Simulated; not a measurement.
## ZnAu (Pm-3m): phonons and vibrational spectra

Task: relax ZnAu (Pm-3m), then find its harmonic phonons.

Program: an electronic-structure code. Level of theory: DFT PBEsol, scalar-relativistic, plane waves, PAW. Results are calculated unless marked as measured.

### 1. The starting structure

It takes space group Pm-3m (No. 221, cubic). The conventional cell has a = 3.147 Å, b = 3.147 Å, c = 3.147 Å, α = 90.00°, β = 90.00°, γ = 90.00°. Nearest to Zn lie 8 Au at 2.73 Å. Au has 8 Zn at 2.73 Å nearest. Farther neighbours are not listed.

### 2. Relaxation

The cell and atoms are relaxed, since residual forces and stress would shift the frequencies.

File input.yaml:

```yaml
crystal:
  lattice:
    - [3.147, 0.0, 0.0]
    - [0.0, 3.147, 0.0]
    - [0.0, 0.0, 3.147]
  atoms:
    - { symbol: Zn, position: [0.5, 0.5, 0.5] }
    - { symbol: Au, position: [0.0, 0.0, 0.0] }
kpoints:
  mp_grid: { grid: [16, 16, 16] }
hamiltonian:
  xc: pbesol
scf:
  occupations: { method: gaussian, width: 0.1 }
output:
  forces: true
  stress: true
  eigenvalues: true
relax:
  adjacent_minimum: "off"
  f_tol: 0.005
  max_steps: 80
  cell: { stress_tol: 0.05 }
```

On the command line:

```sh
$ dft run input.yaml --threads 4 --pin off --max-ram 7168MiB --backend cpu --events-out ev --progress --plain --runs-dir out
```

Numbers of over 12 decimals in the logs are rounded to 6 here.

The program printed:

```text
Engine: dft, aarch64-unknown-linux-gnu
Pseudopotentials: kind: paw
Pseudopotential: Zn, paw, valence charge 12, recommended cutoff 420 eV (normal), Zn.paw
Pseudopotential: Au, paw, valence charge 19, recommended cutoff 420 eV (normal), Au.paw
Functional definition: PBEsol
  exchange = pbesol_x
  correlation = pbesol_c
Crystal: 2 atoms, lattice volume = 31.167 Å³
Basis set: ecut = 420 eV, 619 PW (Γ), exchange–correlation on 48×48×48 points (8 copies of the dense FFT grid, shifted against one another)
Bands: 20, of which v1, the nominal top of the filled ones, is band 16 counted from 1 (15 counted from 0)
Symmetry: 48 space group operations
Space group: Pm-3m (ITA 221), of the structure as read, at distance tolerance 3.1e-5 Å
k-points: 165 of 4096
Non-local potential: Zn, projectors of the file, l = 0: 2, l = 1: 2, l = 2: 3, l = 3: 1
Non-local potential: Au, projectors of the file, l = 0: 3, l = 1: 2, l = 2: 2, l = 3: 1
PAW form: soft (Blöchl's): semilocal exchange-correlation on the pseudo side does not see the compensation charge
PAW frozen core: Zn, regenerated for the run's functional, and the local potential with it (the file was generated under x = pbe(κ = 0.804, μ = 0.219515), c = pbe(β = 0.066725))
PAW frozen core: Au, regenerated for the run's functional, and the local potential with it (the file was generated under x = pbe(κ = 0.804, μ = 0.219515), c = pbe(β = 0.066725))
PAW one-centre angular grid: Zn, 590 points (default); XC on 64 Gauss nodes
PAW one-centre angular grid: Au, 590 points (default); XC on 64 Gauss nodes
Initial density: superposition of atomic densities (neutral atoms: chi_scale 0, normalization atom), corrected by the library's trained network
Initial wavefunctions: pseudopotential atomic-orbital guess
Functional: x = pbesol(κ = 0.804, μ = 0.123457), c = pbesol(β = 0.046)
SCF iter   1: F=—  HF=-16288.452215 eV  |F-HF|=—  |Δ(HF+E_count)|=         —  Δρ=4.91e-3  dr2=4.65e-3  ethr=1.77e-3  ⟨swp⟩=5.1  Hψ=13819  notcnv=0
preconditioner: auto → none  [metal: Δε(μ)=0.057 eV  Ē_g=12.664 eV  σ=0.100 eV  W_gap=0.31  n_scr=6 (ndim 8)  ℏωp=31.9 eV  f_vac=0.000  D(μ)=0.48/eV (n_scr^D=0)  sad-step TF]
SCF iter   2: F=—  HF=-16288.451981 eV  |F-HF|=—  |Δ(HF+E_count)|=   2.34e-4  Δρ=1.42e-3  dr2=4.57e-4  ethr=1.50e-5  ⟨swp⟩=2.1  Hψ=6396  notcnv=0
SCF iter   3: F=—  HF=-16288.451839 eV  |F-HF|=—  |Δ(HF+E_count)|=   1.42e-4  Δρ=1.22e-3  dr2=3.46e-4  ethr=1.47e-6  ⟨swp⟩=2.0  Hψ=5120  notcnv=0
SCF iter   4: F=—  HF=-16288.451747 eV  |F-HF|=—  |Δ(HF+E_count)|=   9.16e-5  Δρ=3.74e-4  dr2=1.76e-5  ethr=1.11e-6  ⟨swp⟩=2.0  Hψ=4906  notcnv=0
SCF iter   5: F=—  HF=-16288.451743 eV  |F-HF|=—  |Δ(HF+E_count)|=   4.24e-6  Δρ=8.08e-5  dr2=4.65e-7  ethr=5.69e-8  ⟨swp⟩=2.0  Hψ=5207  notcnv=0
SCF iter   6: F=-16288.451744 eV  HF=-16288.451744 eV  |F-HF|=3.53e-9  |Δ(HF+E_count)|=   8.87e-7  Δρ=1.22e-5  dr2=1.11e-8  ethr=3.23e-10  ⟨swp⟩=6.2  Hψ=14773  notcnv=0
SCF 1 converged in 6 iterations: F = -16288.451744 eV  dr2 = 1.11e-8
  greatest PAW one-centre occupation: 1.001 electrons in one spin orbital (limit 2), on the Au atom at site 1 (counted from 0), in its partial waves of l = 0
relax step   1: F+E_penalty+E_count = -16288.45174381 eV  Δ(F+E_penalty+E_count) = +0.000e0 eV  max|allowed force component| = 1.124e-29 eV/Å  Δτ_max = 0.0000 Å  P = -2.465 GPa  Ω = 31.167 Å³  (6 SCF iters, dr2 threshold 1.00e-7 eV, accepted)
Crystal: 2 atoms, lattice volume = 30.288 Å³
Initial density: handed on by an earlier stage of this run
Initial wavefunctions: those handed on with the density
iter 1 solved again at ethr=2.21e-5 eV; its pass at ethr=3.10e-3 eV (dr2=6.85e-3 eV) is discarded
SCF iter   1: F=—  HF=-16288.456974 eV  |F-HF|=—  |Δ(HF+E_count)|=         —  Δρ=3.52e-3  dr2=6.29e-3  ethr=2.21e-5  ⟨swp⟩=1.3  Hψ=17641  notcnv=0
preconditioner: auto → none  [metal: Δε(μ)=0.087 eV  Ē_g=12.929 eV  σ=0.100 eV  W_gap=0.39  n_scr=6 (ndim 8)  ℏωp=32.4 eV  f_vac=0.000  D(μ)=0.44/eV (n_scr^D=0)]
SCF iter   2: F=—  HF=-16288.455867 eV  |F-HF|=—  |Δ(HF+E_count)|=   1.11e-3  Δρ=3.05e-3  dr2=2.48e-3  ethr=2.03e-5  ⟨swp⟩=2.4  Hψ=5127  notcnv=0
SCF iter   3: F=—  HF=-16288.455146 eV  |F-HF|=—  |Δ(HF+E_count)|=   7.22e-4  Δρ=6.67e-4  dr2=6.78e-5  ethr=7.99e-6  ⟨swp⟩=2.3  Hψ=5103  notcnv=0
SCF iter   4: F=—  HF=-16288.455132 eV  |F-HF|=—  |Δ(HF+E_count)|=   1.31e-5  Δρ=3.49e-4  dr2=1.73e-5  ethr=2.19e-7  ⟨swp⟩=2.1  Hψ=6213  notcnv=0
SCF iter   5: F=—  HF=-16288.455128 eV  |F-HF|=—  |Δ(HF+E_count)|=   4.48e-6  Δρ=5.53e-5  dr2=3.98e-7  ethr=5.58e-8  ⟨swp⟩=2.0  Hψ=4296  notcnv=0
SCF iter   6: F=-16288.455128 eV  HF=-16288.455128 eV  |F-HF|=5.92e-9  |Δ(HF+E_count)|=   7.08e-8  Δρ=5.47e-6  dr2=8.64e-9  ethr=6.45e-10  ⟨swp⟩=5.2  Hψ=13577  notcnv=0
SCF 2 converged in 6 iterations: F = -16288.455128 eV  dr2 = 8.64e-9
relax step   2: F+E_penalty+E_count = -16288.45512798 eV  Δ(F+E_penalty+E_count) = -3.384e-3 eV  max|allowed force component| = 4.898e-30 eV/Å  Δτ_max = 0.0000 Å  P = +1.527 GPa  Ω = 30.288 Å³  energy of the carried Pulay correction = +4.742e-4 eV  (6 SCF iters, dr2 threshold 2.00e-7 eV, accepted)
Crystal: 2 atoms, lattice volume = 30.618 Å³
iter 1 solved again at ethr=2.32e-6 eV; its pass at ethr=3.10e-3 eV (dr2=7.19e-4 eV) is discarded
SCF iter   1: F=—  HF=-16288.456710 eV  |F-HF|=—  |Δ(HF+E_count)|=         —  Δρ=1.33e-3  dr2=9.21e-4  ethr=2.32e-6  ⟨swp⟩=2.1  Hψ=17456  notcnv=0
preconditioner: auto → none  [metal: Δε(μ)=0.048 eV  Ē_g=12.851 eV  σ=0.100 eV  W_gap=0.26  n_scr=6 (ndim 8)  ℏωp=32.2 eV  f_vac=0.000  D(μ)=0.46/eV (n_scr^D=0)]
SCF iter   2: F=—  HF=-16288.456553 eV  |F-HF|=—  |Δ(HF+E_count)|=   1.57e-4  Δρ=1.16e-3  dr2=3.64e-4  ethr=2.32e-6  ⟨swp⟩=2.4  Hψ=5368  notcnv=0
SCF iter   3: F=—  HF=-16288.456446 eV  |F-HF|=—  |Δ(HF+E_count)|=   1.07e-4  Δρ=2.54e-4  dr2=1.02e-5  ethr=1.18e-6  ⟨swp⟩=2.4  Hψ=5076  notcnv=0
SCF iter   4: F=—  HF=-16288.456441 eV  |F-HF|=—  |Δ(HF+E_count)|=   5.40e-6  Δρ=1.30e-4  dr2=2.44e-6  ethr=3.29e-8  ⟨swp⟩=2.0  Hψ=5687  notcnv=0
SCF iter   5: F=-16288.456440 eV  HF=-16288.456440 eV  |F-HF|=3.37e-9  |Δ(HF+E_count)|=   6.42e-7  Δρ=2.09e-5  dr2=5.71e-8  ethr=6.45e-10  ⟨swp⟩=3.1  Hψ=13273  notcnv=0
SCF 3 converged in 5 iterations: F = -16288.456440 eV  dr2 = 5.71e-8
relax step   3: F+E_penalty+E_count = -16288.45643988 eV  Δ(F+E_penalty+E_count) = -1.312e-3 eV  max|allowed force component| = 2.860e-30 eV/Å  Δτ_max = 0.0000 Å  P = -0.061 GPa  Ω = 30.618 Å³  energy of the carried Pulay correction = +2.944e-4 eV  (5 SCF iters, dr2 threshold 2.00e-7 eV, accepted)
[...]
relax step   4: F+E_penalty+E_count = -16288.45644935 eV  Δ(F+E_penalty+E_count) = -9.474e-6 eV  max|allowed force component| = 2.498e-30 eV/Å  Δτ_max = 0.0000 Å  P = -0.001 GPa  Ω = 30.606 Å³  energy of the carried Pulay correction = +3.014e-4 eV  (4 SCF iters, dr2 threshold 9.37e-9 eV, accepted)
Initial wavefunctions: pseudopotential atomic-orbital guess (no wavefunctions were taken with the density)
iter 1 solved again at ethr=2.39e-8 eV; its pass at ethr=3.10e-3 eV (dr2=7.42e-6 eV) is discarded
SCF iter   1: F=—  HF=-16288.456146 eV  |F-HF|=—  |Δ(HF+E_count)|=         —  Δρ=3.85e-5  dr2=1.10e-7  ethr=2.39e-8  ⟨swp⟩=3.1  Hψ=23603  notcnv=0
SCF iter   2: F=—  HF=-16288.456148 eV  |F-HF|=—  |Δ(HF+E_count)|=   2.41e-6  Δρ=3.92e-5  dr2=2.06e-7  ethr=3.56e-10  ⟨swp⟩=2.0  Hψ=5329  notcnv=0
SCF iter   3: F=—  HF=-16288.456148 eV  |F-HF|=—  |Δ(HF+E_count)|=   1.28e-8  Δρ=1.20e-5  dr2=3.42e-8  ethr=3.56e-10  ⟨swp⟩=2.0  Hψ=5137  notcnv=0
SCF iter   4: F=—  HF=-16288.456148 eV  |F-HF|=—  |Δ(HF+E_count)|=   2.47e-8  Δρ=4.39e-6  dr2=6.46e-9  ethr=1.10e-10  ⟨swp⟩=2.0  Hψ=5143  notcnv=0
SCF iter   5: F=—  HF=-16288.456148 eV  |F-HF|=—  |Δ(HF+E_count)|=   1.61e-9  Δρ=1.05e-6  dr2=1.26e-10  ethr=2.09e-11  ⟨swp⟩=2.0  Hψ=4167  notcnv=0
SCF iter   6: F=-16288.456148 eV  HF=-16288.456148 eV  |F-HF|=3.64e-12  |Δ(HF+E_count)|=  5.09e-11  Δρ=7.83e-8  dr2=7.98e-13  ethr=1.00e-12  ⟨swp⟩=4.3  Hψ=14836  notcnv=0
SCF 5 converged in 6 iterations: F = -16288.456148 eV  dr2 = 7.98e-13
relax step   5: F+E_penalty+E_count = -16288.45614805 eV  Δ(F+E_penalty+E_count) = +3.013e-4 eV  max|allowed force component| = 4.898e-30 eV/Å  Δτ_max = 0.0000 Å  P = +0.001 GPa  Ω = 30.606 Å³  stress off target by 1.41e-3 GPa  SCF on the basis re-selected at this cell (its energy is not comparable with the rows above)  (6 SCF iters)
basis re-selected at this cell: Δ(F+E_penalty+E_count) = +3.013e-4 eV, ΔP = +0.003 GPa vs the last step (what re-selecting the basis moved, of the pressure what is left beyond the Pulay correction that the steps carried, after the strain that the cell walked since its last selection, with what the two solves' SCF thresholds leave and, on support functions, any second-order correction that the steps lacked; it is no m [...]
SCF converged after 6 iterations
Free energy (F): -16288.456148 eV
Harris-Foulkes:  -16288.456148 eV  (|F-HF|=3.64e-12)
Internal energy: -16288.453873 eV  (E = F + TS)
E sigma→0 (E₀):  -16288.455011 eV
Entropy (-TS):   -0.002275 eV (-1.138 meV/atom)
Fermi energy:    17.284775 eV
--- Per-component energies (eV) ---
  E_band       = -161.174720
  E_kinetic    = 736.766867
  E_local      = -3214.737670  (includes V_loc(G=0)·N_el)
  E_nonlocal   = 690.414777
  E_hartree    = 1356.576336
  E_xc         = -363.535427
  E_vxc        = -328.828078  (∫ρ·V_xc dr)
  E_paw        = -11355.335818  (= ΣΔE_a)
  E_vpaw       = -757.944227  (= ΣTr[D̂ρ^β])
  E_aug_tail   = 0.000936  (compensation charges beyond the density's cutoff)
  E_ewald      = -4139.710708
  E_core_change = 1.106834  (= ΣΔE_core)
  E_smearing   = -0.002275  (= −TS)
  E_closure    = -0.000000  (closes the sum)
  Σ components = -16288.456148   (vs F -16288.456148, Δ=0.00e0)
--- Forces (eV/Å), atoms counted from 1 ---
  atom   1  Zn     0.00000000    -0.00000000     0.00000000
  atom   2  Au    -0.00000000    -0.00000000     0.00000000
  max |Σ_I F_I| component: 1.02e-29 eV/Å
--- Stress (GPa, compression-positive) ---
        0.001409       0.000000       0.000000
        0.000000       0.001409       0.000000
       -0.000000       0.000000       0.001409
  P = ⅓ Tr σ = 0.0014 GPa (0.014 kbar)
--- Band table (eV; the first three rows and the last of 165) ---
  k-point 0: bands = [... 12 lower, 13.5398, 13.5398, 13.5398, 22.2495, 22.2495, 22.2495, 26.3486, 29.4829]
  k-point 1: bands = [... 12 lower, 13.4832, 13.4832, 13.5334, 21.6770, 22.3852, 22.3852, 26.7202, 29.4029]
  k-point 2: bands = [... 12 lower, 13.3276, 13.3276, 13.5150, 20.4592, 22.7780, 22.7780, 27.2626, 29.1806]
  k-point 164: bands = [... 12 lower, 14.1889, 14.1889, 18.7050, 20.9379, 21.0237, 21.0237, 21.0237, 23.2618]
--- Relaxed structure (4 steps of the walk, 4 accepted, 1 SCFs on fresh bases) ---
  F+E_penalty+E_count = -16288.45614805 eV   max|allowed force component| = 4.898e-30 eV/Å   (the final SCF, on the basis selected at the relaxed cell)
  cell:  # Å, volume = 30.6055 Å³
    - [3.127999, 0, 0]
    - [0, 3.127999, 0]
    - [0, 0, 3.127999]
  atoms:
    - { symbol: Zn, position: [0.5, 0.5, 0.5] }
    - { symbol: Au, position: [0, 0, 0] }
```

Run time: 7 s. Hardware: 4 threads of Arm Neoverse V2, shared host; peak memory 0.41 GiB; 25 s of CPU time.

Relaxation path:

```tsv
step	energy less that of the first step (eV)	largest force component (eV/Å)	pressure (GPa)	volume (Å³)
1	0.0000	0.0000	-2.46	31.17
2	-0.0034	0.0000	1.53	30.29
3	-0.0047	0.0000	-0.06	30.62
4	-0.0047	0.0000	0.00	30.61
5*	-0.0044	0.0000	0.00	30.61
```

Relaxation steps marked * repeat the geometry before them on a plane-wave basis chosen anew for their cell, so energy and pressure can jump there.

Forces are held to the 48 operations that the run works with; a distortion that breaks them can't arise in this run.

```tsv
conventional cell, symmetrised	before	after	change
a (Å)	3.147	3.128	-0.6 %
b (Å)	3.147	3.128	-0.6 %
c (Å)	3.147	3.128	-0.6 %
volume (Å³/atom)	15.58	15.30	-1.8 %
```

Final coordinates:

```cif
data_structure
_symmetry_space_group_name_H-M 'P 1'
_symmetry_Int_Tables_number 1
_cell_length_a 3.1280
_cell_length_b 3.1280
_cell_length_c 3.1280
_cell_angle_alpha 90.000
_cell_angle_beta 90.000
_cell_angle_gamma 90.000
_cell_volume 30.61
loop_
_atom_site_label
_atom_site_type_symbol
_atom_site_fract_x
_atom_site_fract_y
_atom_site_fract_z
_atom_site_occupancy
Zn1 Zn 0.50000 0.50000 0.50000 1
Au2 Au 0.00000 0.00000 0.00000 1
```

Numbers from this step:

```
pressure          : 0.001409 GPa
volume per atom   : 15.30 Å³
gap on the k-mesh : 0 eV
```

In this step the volume went from 15.58 to 15.30 Å³/atom.

### 3. Relaxing to small forces for the phonons

Phonons need a cell at rest on their own settings, so the relaxation is repeated with tight tolerances on forces and stress, using the mesh and the filling of the phonon run that follows.

input.yaml, the sections that differ from step 2:

```yaml
crystal:
  lattice:
    - [3.1279990119, 0.0, 0.0]
    - [0.0, 3.1279990119, 0.0]
    - [0.0, 0.0, 3.1279990119]
  atoms:
    - { symbol: Zn, position: [0.5, 0.5, 0.5] }
    - { symbol: Au, position: [0.0, 0.0, 0.0] }
scf:
  occupations: { method: methfessel_paxton, width: 0.2 }
relax:
  adjacent_minimum: "off"
  f_tol: 0.001
  max_steps: 60
  cell: { stress_tol: 0.01 }
# kpoints, hamiltonian, output: as in step 2
```

The program printed:

```text
[...]
Crystal: 2 atoms, lattice volume = 30.606 Å³
Basis set: ecut = 420 eV, 619 PW (Γ), exchange–correlation on 48×48×48 points (8 copies of the dense FFT grid, shifted against one another)
Bands: 20, of which v1, the nominal top of the filled ones, is band 16 counted from 1 (15 counted from 0)
Symmetry: 48 space group operations
[...]
k-points: 165 of 4096
[...]
k-point 164: bands = [... 12 lower, 14.1893, 14.1893, 18.7050, 20.9381, 21.0238, 21.0238, 21.0238, 23.2618]
--- Relaxed structure (1 steps of the walk, 1 accepted, 1 SCFs on fresh bases) ---
[...]
cell:  # Å, volume = 30.6055 Å³
    - [3.1279990119, 0.0, 0.0]
    - [0.0, 3.1279990119, 0.0]
    - [0.0, 0.0, 3.1279990119]
  atoms:
    - { symbol: Zn, position: [0.500000, 0.500000, 0.500000] }
    - { symbol: Au, position: [0.0, 0.0, 0.0] }
[key lines of the parts left out:]
SCF converged after 7 iterations
Free energy (F): -16288.455017 eV
Fermi energy:    17.271165 eV
P = ⅓ Tr σ = 0.0058 GPa (0.058 kbar)
```

Elapsed: 3.2 s, on 4 threads; peak memory 0.4 GiB.

Little changed from the start: no atom moved by 0.005 Å and no cell edge by 0.1 %.

This step gave:

| Quantity | Value |
| --- | --- |
| pressure | 0.005754 GPa |

The forces vanish by symmetry and the pressure is 0.006 GPa, within the tolerances set. The cell now holds 15.30 Å³/atom.

### 4. Linear response at the zone centre

The zone centre comes first: it holds the modes that light can see, as far as symmetry allows. No field response is asked, since the mesh shows no gap.

input.yaml, the sections that differ from step 3:

```yaml
output:
  eigenvalues: true
phonons:
  method: dfpt
# crystal, kpoints, hamiltonian, scf: as in step 3
# relax: removed
```

The program printed:

```text
[...]
Crystal: 2 atoms, lattice volume = 30.606 Å³
Basis set: ecut = 420 eV, 619 PW (Γ), exchange–correlation on 48×48×48 points (8 copies of the dense FFT grid, shifted against one another)
Bands: 20, of which v1, the nominal top of the filled ones, is band 16 counted from 1 (15 counted from 0)
Symmetry: 48 space group operations
k-points: 405 of 4096 (irreducible under 8 space group operations, time reversal used)
[...]
SCF iter   1: F=—  HF=-16288.455457 eV  |F-HF|=—  |Δ(HF+E_count)|=         —  Δρ=4.94e-3  dr2=4.50e-3  ethr=1.77e-3  ⟨swp⟩=4.9  Hψ=32893  notcnv=0
[...]
SCF iter   8: F=-16288.455017 eV  HF=-16288.455017 eV  |F-HF|=0.00e0  |Δ(HF+E_count)|=  5.82e-11  S|Δr|=    0.00e0  Δρ=5.02e-8  dr2=2.77e-13  ethr=1.00e-12  ⟨swp⟩=5.3  Hψ=41292  notcnv=0
SCF 1 converged in 8 iterations: F = -16288.455017 eV  dr2 = 2.77e-13
[...]
DFPT response loops at Γ: preconditioner auto → Kerker (q_TF=auto, 2.734 Å⁻¹) (partly filled bands, converged f_vac=0.000); β = 1.00, the filter's whole step (`scf.mixing.beta` (0.50) is not read by the response loops under this deck's `scf.mixing.preconditioner`; to damp them name `kerker` or `kerker_dos`, under which they read `scf.mixing.beta`, and type it under 1.00, their step now; both keys bind the ground state too); Broyden in place of MSR1
SCF converged after 8 iterations
[...]
Free energy (F): -16288.455017 eV
[...]
Internal energy: -16288.455260 eV  (E = F + TS)
E sigma→0 (E₀):  -16288.455078 eV
Entropy (-TS):   0.000243 eV (0.121 meV/atom)
Fermi energy:    17.271165 eV
[...]
--- Band table (eV; the first three rows and the last of 405) ---
  k-point 0: bands = [... 12 lower, 13.5401, 13.5401, 13.5401, 22.2495, 22.2495, 22.2495, 26.3487, 29.4830]
  k-point 1: bands = [... 12 lower, 13.4834, 13.4834, 13.5336, 21.6771, 22.3852, 22.3852, 26.7202, 29.4029]
  k-point 2: bands = [... 12 lower, 13.3278, 13.3278, 13.5152, 20.4593, 22.7780, 22.7780, 27.2626, 29.1806]
  k-point 404: bands = [... 12 lower, 14.1893, 14.1893, 18.7050, 20.9381, 21.0238, 21.0238, 21.0238, 23.2618]
--- Phonons (Γ-DFPT): 2 representative perturbations + reference, on 405 of 4096 k-points (Σ response iterations 6) ---
  k mesh reduced under 8 symmetry operations, with k and −k counted as one. Each operation leaves every solved perturbation unchanged. A smaller set is not used because it would not reduce the number of displacements times k-points to solve
  ASR residual: 1.050e-4 → 0.000e0 eV/Å²; symmetrization residual: 6.155e-6 eV/Å²
  ASR residual per site (eV/Å²): 4.39e-5 1.05e-4
  Γ frequencies (cm⁻¹): 0.00 0.00 0.00 143.85 143.85 143.85
  non-analytic LO–TO correction: not included (Born effective charges unavailable; polar crystals: no LO–TO splitting at Γ)
```

The job ended after 16 s (4 threads; peak memory 0.96 GiB).

Numbers from this step:

- sum-rule residual before enforcement: 1.05e-4 eV/Å²
- point group: m-3m
- highest optical mode at the zone centre (no LO-TO term): 143.8 cm⁻¹
- lowest optical zone-centre mode: 143.8 cm⁻¹

Patterns of degenerate modes are one choice out of their space. Modes at Γ, with each element's share of the kinetic energy:

```tsv
mode	frequency (cm⁻¹)	symmetry	Zn %	Au %
1	0.0	acoustic	25	75
2	0.0	acoustic	25	75
3	0.0	acoustic	25	75
4	143.8	T1u	75	25
5	143.8	T1u	75	25
6	143.8	T1u	75	25
```

Displacements in mode 6 (143.8 cm⁻¹), the largest set to 1:
```
Zn1  0.00  0.00  1.00
Au2  0.00  0.00 -0.33
```

Before it was imposed, the acoustic sum rule was missed by 1.0e-4 eV/Å². Small misses are needed for a sound result but don't prove that mesh and cutoff are converged. The lowest optical mode is real, 144 cm⁻¹.

[end of part 1 of 2]

[Logs are printed without paths, hosts, clocks, repeated set-up lines and the standing remarks that a program may print on its own settings, such as how far it seeks lower states.]

[Hosts, paths, dates, database ids (printed as entryN), source tags and the programs' standing remarks are cut or masked in the printed files.]
